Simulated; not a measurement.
# Tuning the hybrid under G0W0: LiGeN (P6_3mc)

Wanted: the sensitivity of G0W0 for LiGeN (P6_3mc) to the exact-exchange fraction.

Method: G0W0 on a series of starts, plane waves, PAW.

## (1) Starting point

Symmetry: P6_3mc, No. 186, hexagonal system. Conventional cell: a = 3.012 Å, b = 3.012 Å, c = 9.419 Å, α = 90.00°, β = 90.00°, γ = 120.00°. Nearest to Li lie 3 N at 2.18 Å. Nearest to Ge lie 3 N at 2.00 Å. Nearest to N lie 3 Ge at 2.00 Å and 3 Li at 2.18 Å. Farther neighbours and most contacts between anions are not listed.

The cell and positions are those that the Materials Project relaxed with its own functionals (PBE, PBE+U or r2SCAN), kept fixed.

## (2) Start PBE

Now the one-shot GW correction: screening in the RPA, then the self-energy of the levels asked for. This step takes PAW set soft_1 files.

This step: G0W0 on PBE, plane waves, PAW; PAW set soft_1.

input.yaml

```yaml
crystal:
  lattice:
    - [3.0124085355, 0.0, 0.0]
    - [-1.5062042677, 2.6088223183, 0.0]
    - [0.0, 0.0, 9.419459]
  atoms:
    - { symbol: Li, position: [0.66666667, 0.33333333, 0.743392] }
    - { symbol: Li, position: [0.33333333, 0.66666667, 0.243392] }
    - { symbol: Ge, position: [0.0, 0.0, 0.498023] }
    - { symbol: Ge, position: [0.0, 0.0, 0.998023] }
    - { symbol: "N", position: [0.33333333, 0.66666667, 0.603223] }
    - { symbol: "N", position: [0.66666667, 0.33333333, 0.103223] }
kpoints:
  mp_grid: { grid: [6, 6, 2] }
hamiltonian:
  xc: pbe
  pseudopotentials: { kind: paw, paw: { folder: soft_1 } }
scf:
  occupations: { method: fixed }
gw:
  n_empty_bands: 308
  ecut_chi: 150.0
  qp_bands: [v2, c2]
  qp_kpoints: band_edges
  screening: { model: contour_deformation }
```

Command:

```console
$ dft run input.yaml --threads 2 --pin off --max-ram 92160MiB --backend cuda --events-out ev --progress --plain --runs-dir out --devices 1 --max-vram 13GiB
```

Numbers of over 12 decimals in the logs are rounded to 6 here.

The program printed:

```text
GPUs: using 1 of 1 available (devices: 1).
Engine: dft, x86_64-unknown-linux-gnu
Pseudopotentials: kind: paw
Pseudopotential: Li, paw, valence charge 3, recommended cutoff 420 eV (normal), soft_1/Li.paw
Pseudopotential: Ge, paw, valence charge 14, recommended cutoff 420 eV (normal), soft_1/Ge.paw
Pseudopotential: N, paw, valence charge 5, recommended cutoff 420 eV (normal), soft_1/N.paw
Functional definition: PBE
  parameter kappa = 0.804
  parameter beta = 0.066725
  exchange = pbe_x(kappa = kappa, mu = beta*pi^2/3)
  correlation = pbe_c(beta = beta)
device memory: the entry about to start is reckoned to put 0.8 GiB on a device that reports 53.2 GiB free (of which the cap on the GPU budget leaves the run 13.0 GiB)
GPU FFT provider: cuFFT
GPU libraries: cuBLAS 13.8.2, cuFFT 12.4.0, cuSOLVER 12.3.4
Crystal: 6 atoms, lattice volume = 74.026 Å³
Basis set: ecut = 420 eV, 1399 PW (Γ)
Bands: 28, of which v1, the nominal top of the filled ones, is band 22 counted from 1 (21 counted from 0)
Symmetry: 12 space group operations
Space group: P63mc (ITA 186), of the structure as read, at distance tolerance 4.2e-5 Å
k-points: 14 of 72
Non-local potential: Li, projectors of the file, l = 0: 3, l = 1: 2, l = 2: 1
Non-local potential: Ge, projectors of the file, l = 0: 2, l = 1: 2, l = 2: 3, l = 3: 1
Non-local potential: N, projectors of the file, l = 0: 2, l = 1: 2, l = 2: 1
PAW form: soft (Blöchl's): semilocal exchange-correlation on the pseudo side does not see the compensation charge
PAW one-centre angular grid: Li, 110 points (default); XC on 96 Gauss nodes
PAW one-centre angular grid: Ge, 590 points (default); XC on 64 Gauss nodes
PAW one-centre angular grid: N, 110 points (default); XC on 64 Gauss nodes
Initial density: superposition of atomic densities (chi_scale 0.1, normalization cell, long waves kept (reshape's long-wave potential 0.12 eV rms))
Initial wavefunctions: pseudopotential atomic-orbital guess
GPU buffer pool allocated for 36864 grid points (all kernels)
GPU transforms: local potential and band sums: pruned to the plane-wave sphere, on 24×24×64
Functional: x = pbe(κ = 0.804, μ = 0.219515), c = pbe(β = 0.066725)
SCF iter   1: F=—  HF=-9769.977535 eV  |F-HF|=—  |Δ(HF+E_count)|=         —  Δρ=6.83e-2  dr2=3.07e0  ethr=3.10e-3  ⟨swp⟩=4.0  Hψ=1438  notcnv=0  defer=33
preconditioner: auto → Resta (q_TF=auto, 2.502 Å⁻¹)  ε∞=2.8  [insulator: Δε(μ)=1.650 eV  Ē_g=20.311 eV  n_scr=24 (ndim 8)  ℏωp=27.3 eV  f_vac=0.000  ε∞_Penn≈2.8]
SCF iter   2: F=—  HF=-9769.208222 eV  |F-HF|=—  |Δ(HF+E_count)|=   7.69e-1  Δρ=3.31e-2  dr2=5.44e-1  ethr=3.10e-3  ⟨swp⟩=2.0  Hψ=652  notcnv=0  defer=52
SCF iter   3: F=—  HF=-9769.110578 eV  |F-HF|=—  |Δ(HF+E_count)|=   9.76e-2  Δρ=1.42e-2  dr2=1.21e-1  ethr=1.24e-3  ⟨swp⟩=2.1  Hψ=482  notcnv=0  defer=55
SCF iter   4: F=—  HF=-9769.098555 eV  |F-HF|=—  |Δ(HF+E_count)|=   1.20e-2  Δρ=2.69e-3  dr2=4.21e-3  ethr=2.76e-4  ⟨swp⟩=2.9  Hψ=739  notcnv=0  defer=56
SCF iter   5: F=—  HF=-9769.100005 eV  |F-HF|=—  |Δ(HF+E_count)|=   1.45e-3  Δρ=1.05e-3  dr2=4.78e-4  ethr=9.58e-6  ⟨swp⟩=2.0  Hψ=672  notcnv=0  defer=56
SCF iter   6: F=—  HF=-9769.099685 eV  |F-HF|=—  |Δ(HF+E_count)|=   3.20e-4  Δρ=2.28e-4  dr2=2.36e-5  ethr=1.09e-6  ⟨swp⟩=2.0  Hψ=672  notcnv=0  defer=56
SCF iter   7: F=—  HF=-9769.099716 eV  |F-HF|=—  |Δ(HF+E_count)|=   3.14e-5  Δρ=5.86e-5  dr2=1.39e-6  ethr=5.37e-8  ⟨swp⟩=3.0  Hψ=650  notcnv=0  defer=28
SCF iter   8: F=-9769.099719 eV  HF=-9769.099719 eV  |F-HF|=4.58e-8  |Δ(HF+E_count)|=   2.17e-6  Δρ=7.52e-6  dr2=3.68e-8  ethr=2.27e-10  ⟨swp⟩=6.4  Hψ=1450  notcnv=0
SCF 1 converged in 8 iterations: F = -9769.099719 eV  dr2 = 3.68e-8
[...]
device memory: the entry about to start is reckoned to put 0.9 GiB on a device that reports 53.2 GiB free (of which the cap on the GPU budget leaves the run 13.0 GiB)
NSCF: frozen V_eff on 14 k-points, pencils in batches of 32, up to order 112
[...]
device memory: the entry about to start is reckoned to put 3.5 GiB on a device that reports 53.2 GiB free (of which the cap on the GPU budget leaves the run 13.0 GiB)
NSCF: frozen V_eff on 14 k-points
G₀W₀ screening: q 1/14
[... further progress lines ...]
SCF converged after 8 iterations
Free energy (F): -9769.099719 eV
Harris-Foulkes:  -9769.099719 eV  (|F-HF|=4.58e-8)
Internal energy: -9769.099719 eV  (E = F + TS)
E sigma→0 (E₀):  -9769.099719 eV
Fermi energy:    7.578000 eV
--- Per-component energies (eV) ---
  E_band       = -445.769552
  E_kinetic    = 474.852787
  E_local      = -5439.235389  (includes V_loc(G=0)·N_el)
  E_nonlocal   = 467.875296
  E_hartree    = 2507.323574
  E_xc         = -280.879534
  E_vxc        = -305.082537  (∫ρ·V_xc dr)
  E_paw        = -4331.039587  (= ΣΔE_a)
  E_vpaw       = -658.828167  (= ΣTr[D̂ρ^β])
  E_aug_tail   = 0.002326  (compensation charges beyond the density's cutoff)
  E_ewald      = -3167.999191
  E_smearing   = -0.000000  (= −TS)
  E_closure    = 0.000000  (closes the sum)
  Σ components = -9769.099719   (vs F -9769.099719, Δ=0.00e0)
--- Band table (eV; the first three rows and the last of 14) ---
  k-point 0: bands = [... 18 lower, 6.4820, 6.4833, 6.4833, 7.3003, 10.1465, 11.1052, 14.7704, 15.1786, ... 2 higher]
  k-point 1: bands = [... 18 lower, 6.4827, 6.4827, 6.4827, 6.4827, 10.7690, 10.7690, 14.9735, 14.9735, ... 2 higher]
  k-point 2: bands = [... 18 lower, 5.5700, 6.0101, 6.0361, 7.5131, 11.2091, 12.3259, 13.5923, 13.8388, ... 2 higher]
  k-point 13: bands = [... 18 lower, 4.4853, 4.4853, 6.8044, 6.8044, 10.0211, 10.0211, 12.0109, 12.0109, ... 2 higher]
--- G₀W₀: contour deformation, 7 samples at zero and on the imaginary axis and 1 off it, 72 q-points, 308 empty bands' worth ---
  eigenvalues of the whole cell's RPA ε∞ on this k-mesh (on a slab, of 1 + 4πα/V) = 5.7822, 8.5453, 8.5453; static W/v taken at q = 0 is 0.129383
  bands read: the sum over 330 bands ends inside a degenerate multiplet in 1 slot, whose members it reads at an even weight; the widest, k=0: bands 330 to 331 (counted from 1) at 1/2 each
  gw.qp_kpoints: band_edges: 12 of 14 stored k-points solved, in 1 pass; an edge of the gap read off the rows below is read off those points alone
    valence top: of the k-points left out ik 5 came nearest to being solved in a further pass, in band 21 (counted from 1, as in the quasiparticle table): it holds the edge there only if its correction is more favourable than any solved in that band by at least 0.636 eV; those differ by 0.297 eV
    conduction bottom: of the k-points left out ik 11 came nearest to being solved in a further pass, in band 24 (counted from 1, as in the quasiparticle table): it holds the edge there only if its correction is more favourable than any solved in that band by at least 1.229 eV; those differ by 0.375 eV
    ik  band        ε_KS         Σx   Σc(E_QP)       V_xc       Z   E_QP_lin       E_QP  E_QP is
     0    21      6.4833   -21.5983     2.8404   -18.3506  0.7358     6.0732     6.0761  root
     0    22      7.3003   -18.4841     2.3592   -15.6312  0.7336     6.8016     6.8066  root
     0    23     10.1465    -9.7921    -4.1100   -14.2555  0.7799    10.5015    10.4998  root
     0    24     11.1052   -10.2162    -4.6175   -15.3413  0.7706    11.6170    11.6128  root
     1    21      6.4827   -21.5990     2.8402   -18.3522  0.7358     6.0732     6.0760  root
     1    22      6.4827   -21.5990     2.8402   -18.3522  0.7358     6.0732     6.0760  root
     1    23     10.7690   -10.3579    -4.3766   -15.1913  0.7717    11.2288    11.2257  root
     1    24     10.7690   -10.3579    -4.3766   -15.1913  0.7717    11.2288    11.2257  root
     2    21      6.0361   -21.3489     2.9439   -17.9581  0.7330     5.5854     5.5892  root
     2    22      7.5131   -18.3964     2.2527   -15.6437  0.7381     7.0086     7.0131  root
     2    23     11.2091    -9.3902    -4.3045   -14.0854  0.7690    11.6025    11.5998  root
     2    24     12.3259   -10.4621    -4.8828   -15.9093  0.7534    12.8974    12.8904  root
     3    21      6.4928   -17.2444     2.5435   -14.1088  0.7270     5.8907     5.9007  root
     3    22      6.4928   -17.2444     2.5435   -14.1088  0.7270     5.8907     5.9007  root
[...]
12    24     10.0510    -8.6119    -3.6776   -12.4876  0.7714    10.2496    10.2490  root
    13    21      6.8044   -15.8717     1.4516   -13.7431  0.7562     6.1180     6.1274  root
    13    22      6.8044   -15.8717     1.4516   -13.7431  0.7562     6.1180     6.1274  root
    13    23     10.0211    -8.6289    -3.6610   -12.4793  0.7719    10.2109    10.2104  root
    13    24     10.0211    -8.6289    -3.6610   -12.4793  0.7719    10.2109    10.2104  root
```

It took 18 s on 1 × NVIDIA H100 80GB HBM3 (shared by 6 runs) with 2 threads of AMD EPYC 7R13 (Zen 3), shared host; peak memory 1.4 GiB; 20 s of CPU time.

The column dr2 measures how far the density is from self-consistency, as an energy; F and HF (Harris–Foulkes) agree once it is small.

This step gave:

| Property | Result |
| --- | --- |
| bands summed | 330 |
| RPA ε∞ on this mesh (eigenvalues) | 5.782, 8.545, 8.545 |
| plane waves in the screening matrix | 289 |
| q-points in the mesh | 72 |
| G0W0 gap on the mesh | 2.137 eV |
| k of the valence top | 0.1667, 0.1667, 0 |
| k of the conduction bottom | 0, -0.5, 0 |
| starting gap on the mesh | 1.467 eV |
| Z at the valence top | 0.7421 |
| Z at the conduction bottom | 0.7747 |
| least direct G0W0 gap on the computed points | 3.278 eV |

The gap on the mesh goes from 1.47 eV to 2.14 eV, a correction of +0.67 eV. Between the two edge states, bare exchange in place of the xc potential would open the gap by 6.01 eV, and correlation takes back 5.34 eV.

## (3) Start PBE with 15 % screened exact exchange

The share of exact exchange in the start is moved, to follow start and result together. These starts are built on PBE, whatever the semilocal base run was.

This step: G0W0 on PBE with a share 0.15 of screened exact exchange (omega 0.2078 1/A), plane waves, PAW; PAW set soft_1.

input.yaml: that of step 2 with these lines changed.

```diff
@@ -15,3 +15,6 @@
 hamiltonian:
-  xc: pbe
+  xc:
+    exchange: pbe
+    correlation: pbe
+    exx: { coeff: 0.15, omega: 0.2078 }
   pseudopotentials: { kind: paw, paw: { folder: soft_1 } }
```

The program printed:

```text
GPUs: using 1 of 1 available (devices: 1).
[...]
davidson cushion auto → on  (no smearing: the cushion is to keep the highest requested band from converging to the state above it; pin scf.eigensolver.cushion to override)
[...]
GPU FFT provider: cuFFT
GPU libraries: cuBLAS 13.8.2, cuFFT 12.4.0, cuSOLVER 12.3.4
Crystal: 6 atoms, lattice volume = 74.026 Å³
Basis set: ecut = 420 eV, 1399 PW (Γ)
Bands: 28, of which v1, the nominal top of the filled ones, is band 22 counted from 1 (21 counted from 0)
Symmetry: 12 space group operations
[...]
k-points: 14 of 72
[...]
GPU buffer pool allocated for 36864 grid points (all kernels)
[...]
SCF iter   1: F=—  HF=-9769.952251 eV  |F-HF|=—  |Δ(HF+E_count)|=         —  Δρ=6.84e-2  dr2=3.08e0  ethr=1.00e-1  ⟨swp⟩=5.6  Hψ=1238  notcnv=0
[...]
0    21      6.0404   -21.5847     2.7119   -18.7215  0.7545     5.8887     5.8891  root
     0    22      6.9098   -18.4212     2.2517   -15.8893  0.7533     6.6284     6.6296  root
     0    23     10.4057    -9.5735    -4.0588   -13.8781  0.7952    10.6522    10.6515  root
     0    24     11.4414   -10.0089    -4.5166   -14.8731  0.7871    11.7905    11.7889  root
     1    21      6.0398   -21.5853     2.7116   -18.7228  0.7545     5.8887     5.8890  root
     1    22      6.0398   -21.5853     2.7116   -18.7228  0.7545     5.8887     5.8890  root
     1    23     11.0718   -10.1277    -4.3019   -14.7471  0.7880    11.3905    11.3893  root
     1    24     11.0718   -10.1277    -4.3019   -14.7471  0.7880    11.3905    11.3893  root
[...]
13    21      6.5041   -15.8383     1.3586   -13.9616  0.7748     5.9820     5.9860  root
    13    22      6.5041   -15.8383     1.3586   -13.9616  0.7748     5.9820     5.9860  root
    13    23     10.1506    -8.3657    -3.6069   -12.1125  0.7886    10.2908    10.2905  root
    13    24     10.1506    -8.3657    -3.6069   -12.1125  0.7886    10.2908    10.2905  root
[key lines of the parts left out:]
Free energy (F): -9769.996663 eV
Fermi energy:    7.221033 eV
```

Run time: 35 s. Hardware: 1 × NVIDIA H100 80GB HBM3 (shared by 6 runs) with 2 threads; peak memory 1.7 GiB; 42 s of CPU time.

This step gave:

```
bands summed                                 : 330
RPA ε∞ on this mesh (eigenvalues)            : 5.017, 7.308, 7.308
plane waves in the screening matrix          : 289
q-points in the mesh                         : 72
G0W0 gap on the mesh                         : 2.372 eV
k of the valence top                         : 0.1667, 0.1667, 0
k of the conduction bottom                   : 0, -0.5, 0
starting gap on the mesh                     : 1.915 eV
Z at the valence top                         : 0.7612
Z at the conduction bottom                   : 0.7920
least direct G0W0 gap on the computed points : 3.510 eV
```

Against the run with 6×6×2 mesh, 308 empty bands, screening to 150 eV, PAW set soft_1 files on PBE, the gap moves by +0.23 eV, while the start moved by +0.45 eV.

## (4) Start PBE with 20 % screened exact exchange

This step: G0W0 on PBE with a share 0.2 of screened exact exchange (omega 0.2078 1/A), plane waves, PAW; PAW set soft_1.

input.yaml: that of step 3 with these lines changed.

```diff
@@ -18,3 +18,3 @@
     correlation: pbe
-    exx: { coeff: 0.15, omega: 0.2078 }
+    exx: { coeff: 0.2, omega: 0.2078 }
   pseudopotentials: { kind: paw, paw: { folder: soft_1 } }
```

The program printed:

```text
GPUs: using 1 of 1 available (devices: 1).
[...]
GPU FFT provider: cuFFT
GPU libraries: cuBLAS 13.8.2, cuFFT 12.4.0, cuSOLVER 12.3.4
Crystal: 6 atoms, lattice volume = 74.026 Å³
Basis set: ecut = 420 eV, 1399 PW (Γ)
Bands: 28, of which v1, the nominal top of the filled ones, is band 22 counted from 1 (21 counted from 0)
Symmetry: 12 space group operations
[...]
k-points: 14 of 72
[...]
1    23     11.1766   -10.0534    -4.2755   -14.5958  0.7930    11.4443    11.4435  root
     1    24     11.1766   -10.0534    -4.2755   -14.5958  0.7930    11.4443    11.4435  root
[...]
13    21      6.4017   -15.8273     1.3295   -14.0378  0.7805     5.9388     5.9417  root
    13    22      6.4017   -15.8273     1.3295   -14.0378  0.7805     5.9388     5.9417  root
    13    23     10.1953    -8.2820    -3.5882   -11.9929  0.7938    10.3181    10.3179  root
    13    24     10.1953    -8.2820    -3.5882   -11.9929  0.7938    10.3181    10.3179  root
[key lines of the parts left out:]
Free energy (F): -9770.323800 eV
Fermi energy:    7.097804 eV
```

Run time: 48 s. Hardware: 1 × NVIDIA H100 80GB HBM3 (shared by 6 runs) with 2 threads; peak memory 1.8 GiB.

This step gave:

| Property | Result |
| --- | --- |
| bands summed | 330 |
| RPA ε∞ on this mesh (eigenvalues) | 4.809, 6.967, 6.967 |
| plane waves in the screening matrix | 289 |
| G0W0 gap on the mesh | 2.449 eV |
| k of the valence top | 0.1667, 0.1667, 0 |
| k of the conduction bottom | 0, -0.5, 0 |
| starting gap on the mesh | 2.072 eV |
| least direct G0W0 gap on the computed points | 3.584 eV |

Against the run with 6×6×2 mesh, 308 empty bands, screening to 150 eV, PAW set soft_1 files on PBE with 15 % screened exact exchange, the gap moves by +0.08 eV, while the start moved by +0.16 eV.

## (5) Start PBE with 40 % screened exact exchange

This step: G0W0 on PBE with a share 0.4 of screened exact exchange (omega 0.2078 1/A), plane waves, PAW; PAW set soft_1.

input.yaml: that of step 4 with these lines changed.

```diff
@@ -18,3 +18,3 @@
     correlation: pbe
-    exx: { coeff: 0.2, omega: 0.2078 }
+    exx: { coeff: 0.4, omega: 0.2078 }
   pseudopotentials: { kind: paw, paw: { folder: soft_1 } }
```

The program printed:

```text
GPUs: using 1 of 1 available (devices: 1).
[...]
GPU FFT provider: cuFFT
GPU libraries: cuBLAS 13.8.2, cuFFT 12.4.0, cuSOLVER 12.3.4
Crystal: 6 atoms, lattice volume = 74.026 Å³
Basis set: ecut = 420 eV, 1399 PW (Γ)
Bands: 28, of which v1, the nominal top of the filled ones, is band 22 counted from 1 (21 counted from 0)
Symmetry: 12 space group operations
[...]
k-points: 14 of 72
[...]
1    23     11.6131    -9.7664    -4.1640   -13.9768  0.8113    11.6595    11.6595  root
     1    24     11.6131    -9.7664    -4.1640   -13.9768  0.8113    11.6595    11.6595  root
[...]
13    21      5.9813   -15.7837     1.2207   -14.3580  0.8013     5.7758     5.7762  root
    13    22      5.9813   -15.7837     1.2207   -14.3580  0.8013     5.7758     5.7762  root
    13    23     10.3809    -7.9661    -3.5107   -11.5259  0.8126    10.4300    10.4300  root
    13    24     10.3809    -7.9661    -3.5107   -11.5259  0.8126    10.4300    10.4300  root
[key lines of the parts left out:]
Free energy (F): -9771.767424 eV
Fermi energy:    6.672271 eV
```

Elapsed: 64 s, on 1 × NVIDIA H100 80GB HBM3 (shared by 6 runs) with 2 threads; peak memory 1.7 GiB.

Numbers from this step:

| Quantity | Value |
| --- | --- |
| bands summed | 330 |
| RPA ε∞ on this mesh (eigenvalues) | 4.141, 5.863, 5.863 |
| plane waves in the screening matrix | 289 |
| G0W0 gap on the mesh | 2.750 eV |
| k of the valence top | 0.1667, 0.1667, 0 |
| k of the conduction bottom | 0, -0.5, 0 |
| starting gap on the mesh | 2.645 eV |
| least direct G0W0 gap on the computed points | 3.873 eV |

Against the run with 6×6×2 mesh, 308 empty bands, screening to 150 eV, PAW set soft_1 files on PBE with 20 % screened exact exchange, the gap moves by +0.30 eV, while the start moved by +0.57 eV.

(Continued in part 2 of 2.)

[Paths, hosts, dates, memory and timing lines, banners, echoed tables and standing remarks are left out of the program output.]

[Logs are printed without paths, hosts, clocks, repeated set-up lines and the standing remarks that a program may print on its own settings, such as how far it seeks lower states.]

[Runs of the session that timed out or met a known fault of the program may be left out.]

[Cells called generated may have been cut or substituted from an entry of the Crystallography Open Database or the Materials Project.]

[Hosts, paths, dates, database ids (printed as entryN), source tags and the programs' standing remarks are cut or masked in the printed files.]
